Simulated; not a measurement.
# A breaking trace: 2-atom Au bridge, between Au (111) faces with pyramids, part 4 of 9

Aim: conductance and force as the electrodes are drawn apart.

The experiment to be reproduced. Chains of single gold atoms pulled in an STM with a force sensor at low temperature conduct close to 1 G0 and break at 1.5 ± 0.3 nN (Rubio-Bollinger et al., Phys. Rev. Lett. (2001), arXiv:cond-mat/0105277).

DFT PBE, plane waves, PAW; relaxation of a junction, electrodes held but for their tips (the session's first sound run).

So far, conductance of the junction (G₀): step 3 (the open system, displacement 0 Å) 0.921; step 5 (displacement 0.3 Å) 0.914.

### 7. Transmission, displacement 0.6 Å

This step: DFT PBE, plane waves, PAW; transmission of a junction between electrodes.

The transmission is computed for this geometry in the same way.

Contents of input.yaml:

```yaml
crystal:
  lattice:
    - [8.8246926292, 0.0, 0.0]
    - [4.4123463146, 7.6424079975, 0.0]
    - [0.0, 0.0, 29.821968648]
  atoms:
    - { symbol: Au, position: [0.722222222, 0.722222222, -2.0e-10] }
    - { symbol: Au, position: [0.722222222, 0.055555556, -2.0e-10] }
    - { symbol: Au, position: [0.722222222, 0.388888889, -2.0e-10] }
    - { symbol: Au, position: [0.055555556, 0.722222222, -2.0e-10] }
    - { symbol: Au, position: [0.055555556, 0.055555556, -2.0e-10] }
    - { symbol: Au, position: [0.055555556, 0.388888889, -2.0e-10] }
    - { symbol: Au, position: [0.388888889, 0.722222222, -2.0e-10] }
    - { symbol: Au, position: [0.388888889, 0.055555556, -2.0e-10] }
    - { symbol: Au, position: [0.388888889, 0.388888889, -2.0e-10] }
    - { symbol: Au, position: [0.833333333, 0.833333333, 0.0805371753] }
    - { symbol: Au, position: [0.833333333, 0.166666667, 0.0805371753] }
    - { symbol: Au, position: [0.833333333, 0.5, 0.0805371753] }
    - { symbol: Au, position: [0.166666667, 0.833333333, 0.0805371753] }
    - { symbol: Au, position: [0.166666667, 0.166666667, 0.0805371753] }
    - { symbol: Au, position: [0.166666667, 0.5, 0.0805371753] }
    - { symbol: Au, position: [0.5, 0.833333333, 0.0805371753] }
    - { symbol: Au, position: [0.5, 0.166666667, 0.0805371753] }
    - { symbol: Au, position: [0.5, 0.5, 0.0805371753] }
    - { symbol: Au, position: [0.944444444, 0.944444444, 0.1610743508] }
    - { symbol: Au, position: [0.944444444, 0.277777778, 0.1610743508] }
    - { symbol: Au, position: [0.944444444, 0.611111111, 0.1610743508] }
    - { symbol: Au, position: [0.277777778, 0.944444444, 0.1610743508] }
    - { symbol: Au, position: [0.277777778, 0.277777778, 0.1610743508] }
    - { symbol: Au, position: [0.277777778, 0.611111111, 0.1610743508] }
    - { symbol: Au, position: [0.611111111, 0.944444444, 0.1610743508] }
    - { symbol: Au, position: [0.611111111, 0.277777778, 0.1610743508] }
    - { symbol: Au, position: [0.611111111, 0.611111111, 0.1610743508] }
    - { symbol: Au, position: [0.3916831366, 0.3917028749, 0.2377787762] }
    - { symbol: Au, position: [0.7165512251, 0.3917165337, 0.2377867014] }
    - { symbol: Au, position: [0.3916891098, 0.7165861644, 0.237782343] }
    - { symbol: Au, position: [0.5000114468, 0.5000000342, 0.3156548959] }
    - { symbol: Au, position: [0.5005757168, 0.4999528573, 0.4092962011] }
    - { symbol: Au, position: [0.4994242832, 0.5000471427, 0.5101666235] }
    - { symbol: Au, position: [0.4999885532, 0.4999999658, 0.6038079287] }
    - { symbol: Au, position: [0.6083168634, 0.6082971251, 0.6816840484] }
    - { symbol: Au, position: [0.2834487749, 0.6082834663, 0.6816761232] }
    - { symbol: Au, position: [0.6083108902, 0.2834138356, 0.6816804817] }
    - { symbol: Au, position: [0.388888889, 0.388888889, 0.7583884738] }
    - { symbol: Au, position: [0.388888889, 0.722222222, 0.7583884738] }
    - { symbol: Au, position: [0.388888889, 0.055555556, 0.7583884738] }
    - { symbol: Au, position: [0.722222222, 0.388888889, 0.7583884738] }
    - { symbol: Au, position: [0.722222222, 0.722222222, 0.7583884738] }
    - { symbol: Au, position: [0.722222222, 0.055555556, 0.7583884738] }
    - { symbol: Au, position: [0.055555556, 0.388888889, 0.7583884738] }
    - { symbol: Au, position: [0.055555556, 0.722222222, 0.7583884738] }
    - { symbol: Au, position: [0.055555556, 0.055555556, 0.7583884738] }
    - { symbol: Au, position: [0.5, 0.5, 0.8389256493] }
    - { symbol: Au, position: [0.5, 0.833333333, 0.8389256493] }
    - { symbol: Au, position: [0.5, 0.166666667, 0.8389256493] }
    - { symbol: Au, position: [0.833333333, 0.5, 0.8389256493] }
    - { symbol: Au, position: [0.833333333, 0.833333333, 0.8389256493] }
    - { symbol: Au, position: [0.833333333, 0.166666667, 0.8389256493] }
    - { symbol: Au, position: [0.166666667, 0.5, 0.8389256493] }
    - { symbol: Au, position: [0.166666667, 0.833333333, 0.8389256493] }
    - { symbol: Au, position: [0.166666667, 0.166666667, 0.8389256493] }
    - { symbol: Au, position: [0.611111111, 0.611111111, 0.9194628248] }
    - { symbol: Au, position: [0.611111111, 0.944444444, 0.9194628248] }
    - { symbol: Au, position: [0.611111111, 0.277777778, 0.9194628248] }
    - { symbol: Au, position: [0.944444444, 0.611111111, 0.9194628248] }
    - { symbol: Au, position: [0.944444444, 0.944444444, 0.9194628248] }
    - { symbol: Au, position: [0.944444444, 0.277777778, 0.9194628248] }
    - { symbol: Au, position: [0.277777778, 0.611111111, 0.9194628248] }
    - { symbol: Au, position: [0.277777778, 0.944444444, 0.9194628248] }
    - { symbol: Au, position: [0.277777778, 0.277777778, 0.9194628248] }
kpoints:
  mp_grid: { grid: [4, 4, 1] }
scf:
  occupations: { method: fermi_dirac, width: 0.1 }
hamiltonian:
  xc: pbe
output:
  transmission:
    leads: [[55, 0]]
    e_range: [-0.42, 0.42]
    de: 0.035
    kmesh: [4, 4]
  write_potential: true
  write_density: true
  volumetric_format: npy
```

On the command line:

```bash
dft run input.yaml --threads 16 --pin off --max-ram 61440MiB --backend cuda --events-out ev --progress --plain --runs-dir out --max-vram 78GiB
```

Numbers of over 12 decimals in the logs are rounded to 6 here.

What it wrote:

```text
[...]
Crystal: 64 atoms, lattice volume = 2011.250 Å³
Basis set: ecut = 420 eV, 39309 PW (Γ)
Bands: 730, of which v1, the nominal top of the filled ones, is band 608 counted from 1 (607 counted from 0)
Symmetry: 2 space group operations
[...]
k-points: 10 of 16
[...]
transmission: 460 of 460 steps passed
[...]
SCF converged after 9 iterations
[...]
--- Transmission ---
  basis      : 595 plane waves across, 46 finite elements along
  points     : 10, standing for a mesh of 4 x 4
  on the GPU : 10 of these points
[...]
filled         : 7.6 meV over the level at which it is neutral
    channels       : 7.562500e0 a spin
[...]
junction   : crystal 0 to crystal 0, -0.50 to 26.92 Å
    transmission   : 8.853010e-1 a spin
[...]
resistance     : 8.7458e-3 Ω µm² beyond half of each lead's own
```

It took 2.3 min on 1 × NVIDIA GB200 with 16 threads of Arm Neoverse V2, shared host; peak memory 9.8 GiB; 16 min of CPU time.

The conductance is 0.881 G₀. The conductance is 0.96 times that of the last run that gave one. The lead's Hamiltonian steps by 39.5 meV, which the program calls too much for a lead. The largest term of the program's error estimate is 26 %, from the k-mesh.

### 8. Relaxing the junction, displacement 0.9 Å

This step: DFT PBE, plane waves, PAW; relaxation of a junction, electrodes held but for their tips.

The electrodes are moved to a displacement of 0.9 Å, starting from the last relaxed geometry, with the added length put in thirds behind each tip atom and into one gap between the tips; the free atoms then relax.

The cell differs from the one that the last finished run ended in (c 29.822 → 30.122 Å).

Contents of input.yaml:

```yaml
crystal:
  lattice:
    - [8.8246926292, 0.0, 0.0]
    - [4.4123463146, 7.6424079975, 0.0]
    - [0.0, 0.0, 30.121968648]
  atoms:
    - { symbol: Au, position: [0.722222222, 0.722222222, 0.0] }
    - { symbol: Au, position: [0.722222222, 0.055555556, 0.0] }
    - { symbol: Au, position: [0.722222222, 0.388888889, 0.0] }
    - { symbol: Au, position: [0.055555556, 0.722222222, 0.0] }
    - { symbol: Au, position: [0.055555556, 0.055555556, 0.0] }
    - { symbol: Au, position: [0.055555556, 0.388888889, 0.0] }
    - { symbol: Au, position: [0.388888889, 0.722222222, 0.0] }
    - { symbol: Au, position: [0.388888889, 0.055555556, 0.0] }
    - { symbol: Au, position: [0.388888889, 0.388888889, 0.0] }
    - { symbol: Au, position: [0.833333333, 0.833333333, 0.079735065] }
    - { symbol: Au, position: [0.833333333, 0.166666667, 0.079735065] }
    - { symbol: Au, position: [0.833333333, 0.5, 0.079735065] }
    - { symbol: Au, position: [0.166666667, 0.833333333, 0.079735065] }
    - { symbol: Au, position: [0.166666667, 0.166666667, 0.079735065] }
    - { symbol: Au, position: [0.166666667, 0.5, 0.079735065] }
    - { symbol: Au, position: [0.5, 0.833333333, 0.079735065] }
    - { symbol: Au, position: [0.5, 0.166666667, 0.079735065] }
    - { symbol: Au, position: [0.5, 0.5, 0.079735065] }
    - { symbol: Au, position: [0.944444444, 0.944444444, 0.159470129] }
    - { symbol: Au, position: [0.944444444, 0.277777778, 0.159470129] }
    - { symbol: Au, position: [0.944444444, 0.611111111, 0.159470129] }
    - { symbol: Au, position: [0.277777778, 0.944444444, 0.159470129] }
    - { symbol: Au, position: [0.277777778, 0.277777778, 0.159470129] }
    - { symbol: Au, position: [0.277777778, 0.611111111, 0.159470129] }
    - { symbol: Au, position: [0.611111111, 0.944444444, 0.159470129] }
    - { symbol: Au, position: [0.611111111, 0.277777778, 0.159470129] }
    - { symbol: Au, position: [0.611111111, 0.611111111, 0.159470129] }
    - { symbol: Au, position: [0.391683137, 0.391702875, 0.235410617] }
    - { symbol: Au, position: [0.716551225, 0.391716534, 0.235418463] }
    - { symbol: Au, position: [0.39168911, 0.716586164, 0.235414148] }
    - { symbol: Au, position: [0.500011447, 0.500000034, 0.315830964] }
    - { symbol: Au, position: [0.500575717, 0.499952857, 0.408539648] }
    - { symbol: Au, position: [0.499424283, 0.500047143, 0.511725287] }
    - { symbol: Au, position: [0.499988553, 0.499999966, 0.604433971] }
    - { symbol: Au, position: [0.608316863, 0.608297125, 0.684854319] }
    - { symbol: Au, position: [0.283448775, 0.608283466, 0.684846473] }
    - { symbol: Au, position: [0.60831089, 0.283413836, 0.684850788] }
    - { symbol: Au, position: [0.388888889, 0.388888889, 0.760794806] }
    - { symbol: Au, position: [0.388888889, 0.722222222, 0.760794806] }
    - { symbol: Au, position: [0.388888889, 0.055555556, 0.760794806] }
    - { symbol: Au, position: [0.722222222, 0.388888889, 0.760794806] }
    - { symbol: Au, position: [0.722222222, 0.722222222, 0.760794806] }
    - { symbol: Au, position: [0.722222222, 0.055555556, 0.760794806] }
    - { symbol: Au, position: [0.055555556, 0.388888889, 0.760794806] }
    - { symbol: Au, position: [0.055555556, 0.722222222, 0.760794806] }
    - { symbol: Au, position: [0.055555556, 0.055555556, 0.760794806] }
    - { symbol: Au, position: [0.5, 0.5, 0.840529871] }
    - { symbol: Au, position: [0.5, 0.833333333, 0.840529871] }
    - { symbol: Au, position: [0.5, 0.166666667, 0.840529871] }
    - { symbol: Au, position: [0.833333333, 0.5, 0.840529871] }
    - { symbol: Au, position: [0.833333333, 0.833333333, 0.840529871] }
    - { symbol: Au, position: [0.833333333, 0.166666667, 0.840529871] }
    - { symbol: Au, position: [0.166666667, 0.5, 0.840529871] }
    - { symbol: Au, position: [0.166666667, 0.833333333, 0.840529871] }
    - { symbol: Au, position: [0.166666667, 0.166666667, 0.840529871] }
    - { symbol: Au, position: [0.611111111, 0.611111111, 0.920264936] }
    - { symbol: Au, position: [0.611111111, 0.944444444, 0.920264936] }
    - { symbol: Au, position: [0.611111111, 0.277777778, 0.920264936] }
    - { symbol: Au, position: [0.944444444, 0.611111111, 0.920264936] }
    - { symbol: Au, position: [0.944444444, 0.944444444, 0.920264936] }
    - { symbol: Au, position: [0.944444444, 0.277777778, 0.920264936] }
    - { symbol: Au, position: [0.277777778, 0.611111111, 0.920264936] }
    - { symbol: Au, position: [0.277777778, 0.944444444, 0.920264936] }
    - { symbol: Au, position: [0.277777778, 0.277777778, 0.920264936] }
kpoints:
  mp_grid: { grid: [2, 2, 1] }
scf:
  occupations: { method: fermi_dirac, width: 0.1 }
hamiltonian:
  xc: pbe
relax:
  constraints:
    - { sites: [0, 1, 2, 3, 4, 5, 6, 7, 8, 9, 10, 11, 12, 13, 14, 15, 16, 17, 18, 19, 20, 21, 22, 23, 24, 25, 26, 37, 38, 39, 40, 41, 42, 43, 44, 45, 46, 47, 48, 49, 50, 51, 52, 53, 54, 55, 56, 57, 58, 59, 60, 61, 62, 63] }
  f_tol: 0.05
  max_steps: 45
```

What it wrote:

```text
[...]
Crystal: 64 atoms, lattice volume = 2031.483 Å³
Basis set: ecut = 420 eV, 39707 PW (Γ), exchange–correlation on 120×120×432 points (8 copies of the dense FFT grid, shifted against one another)
Bands: 730, of which v1, the nominal top of the filled ones, is band 608 counted from 1 (607 counted from 0)
Symmetry: 2 space group operations
[...]
k-points: 4
[...]
- { symbol: Au, position: [0.388889, 0.722222, -1.7187501291995868e-10] }
    - { symbol: Au, position: [0.388889, 0.055555556, -1.7187501291995868e-10] }
    - { symbol: Au, position: [0.388888889, 0.388889, -1.7187501291995868e-10] }
    - { symbol: Au, position: [0.833333, 0.833333, 0.079735] }
    - { symbol: Au, position: [0.833333333, 0.166667, 0.079735] }
    - { symbol: Au, position: [0.833333, 0.5, 0.079735] }
[...]
- { symbol: Au, position: [0.944444, 0.277778, 0.920265] }
    - { symbol: Au, position: [0.277777778, 0.611111, 0.920265] }
    - { symbol: Au, position: [0.277778, 0.944444, 0.920265] }
    - { symbol: Au, position: [0.277778, 0.277778, 0.920265] }
```

It took 13 s on 1 × NVIDIA GB200 with 16 threads; peak memory 1.6 GiB.

Step by step:

```csv
step,energy less that of the first step (eV),largest force component (eV/Å)
1,0.0000,0.3127
2,-0.0372,0.2131
3,-0.0681,0.3869
4,-0.1571,0.9007
5,-0.3173,0.8552
6,-0.3962,0.1135
7,-0.3982,0.0154
8,-0.3577,0.5261
9,-0.3982,0.0010
```

Relaxation step 8 was tried and not accepted.

Forces are held to the 2 operations that the run works with; a distortion that breaks them can't arise in this run.

The atoms that moved most (Å):

| atom | dx | dy | dz | length |
| --- | --- | --- | --- | --- |
| Au33 | 0.013 | -0.001 | 0.602 | 0.602 |
| Au32 | -0.013 | 0.001 | -0.602 | 0.602 |
| Au34 | 0.001 | 0.000 | 0.361 | 0.361 |
| Au31 | -0.001 | 0.000 | -0.361 | 0.361 |
| Au29 | 0.042 | -0.024 | -0.071 | 0.086 |
| Au36 | -0.042 | 0.024 | 0.071 | 0.086 |
| Au30 | 0.000 | 0.048 | -0.071 | 0.086 |
| Au37 | 0.000 | -0.048 | 0.071 | 0.086 |

The largest force component on a free atom ends at 0.001 eV/Å, under the limit of 0.05. The apex atoms end 9.42 Å apart, and their nearest bridge atoms lie at 2.55 Å (Au–Au) and 2.55 Å (Au–Au).

[end of part 4 of 9]

[Logs are printed without paths, hosts, clocks, repeated set-up lines and the standing remarks that a program may print on its own settings, such as how far it seeks lower states.]

[Hosts, paths, dates, database ids (printed as entryN), source tags and the programs' standing remarks are cut or masked in the printed files.]
